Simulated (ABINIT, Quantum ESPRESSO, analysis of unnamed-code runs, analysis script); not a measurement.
**Where V_Li puts its levels in LiCl (Fm-3m) (Quantum ESPRESSO)**

The cell holds 53 atoms: 26 Li and 27 Cl. Its edges and angles: a = 10.740 Å, b = 10.740 Å, c = 10.740 Å, α = 60.0°, β = 60.0°, γ = 60.0°. It derives from LiCl (space group Fm-3m). Nearest the centre at fractional (0.667, 0.667, 0.333): Cl46 at 2.59 Å, Cl44 at 2.60 Å, Cl28 at 2.60 Å, Cl34 at 2.60 Å, Cl50 at 2.60 Å, Cl32 at 2.60 Å, Li9 at 3.51 Å, Li13 at 3.51 Å. The cell carries charge +1.

* method: Quantum ESPRESSO plane-wave DFT, PBEsol, GBRV 1.5 PBEsol potentials; relaxation of all atoms of a defect supercell at fixed charge in a uniform background (and 1 further level or step)
* program: Quantum ESPRESSO 7.5 and analysis script
* settings of one run: k points one point (1/4, 1/4, 1/4), cutoff 544.228 eV, 138 bands, potential files Cl: cl_pbesol_v1.4.uspp.F.UPF, Li: li_pbesol_v1.4.uspp.F.UPF, valence Cl: 7.0, Li: 3.0 e, potential kinds Cl: us, Li: us, pp set GBRV 1.5 PBEsol, ecut scale 0.9, cell from relaxed with Quantum ESPRESSO at this level in an earlier run
* cost: 6 runs, 80 min in all on 4 MPI ranks of Arm Neoverse V2, shared host (the runs of this entry)
* notes: The cell carries charge +1 in a uniform background. The program’s warnings: SCF correction compared to forces is large and negative rho. Runs at charge 0 gave no result, so steps to that charge are missing. Keep in mind: one k-point off the zone centre stands for the whole zone; PBEsol makes the gap too small and tends to spread out bound carriers.
* gap of the host: 6.35 eV
* formation energy at charge minus 1, Fermi level at the valence top, the exchanged atoms from their elements: 5.05 eV

With Quantum ESPRESSO, V_Li has (+1/−1) at 0.08 eV from the valence top, in doubt (see the remarks), in a gap of 6.35 eV (charges −1 to +1 were run). The largest correction, 0.278 eV at charge −1, is 0.185 eV from the point charge and 0.093 eV from the shift.

[Hosts, paths, dates, database ids (printed as entryN), source tags and the programs' standing remarks are cut or masked in the printed files.]
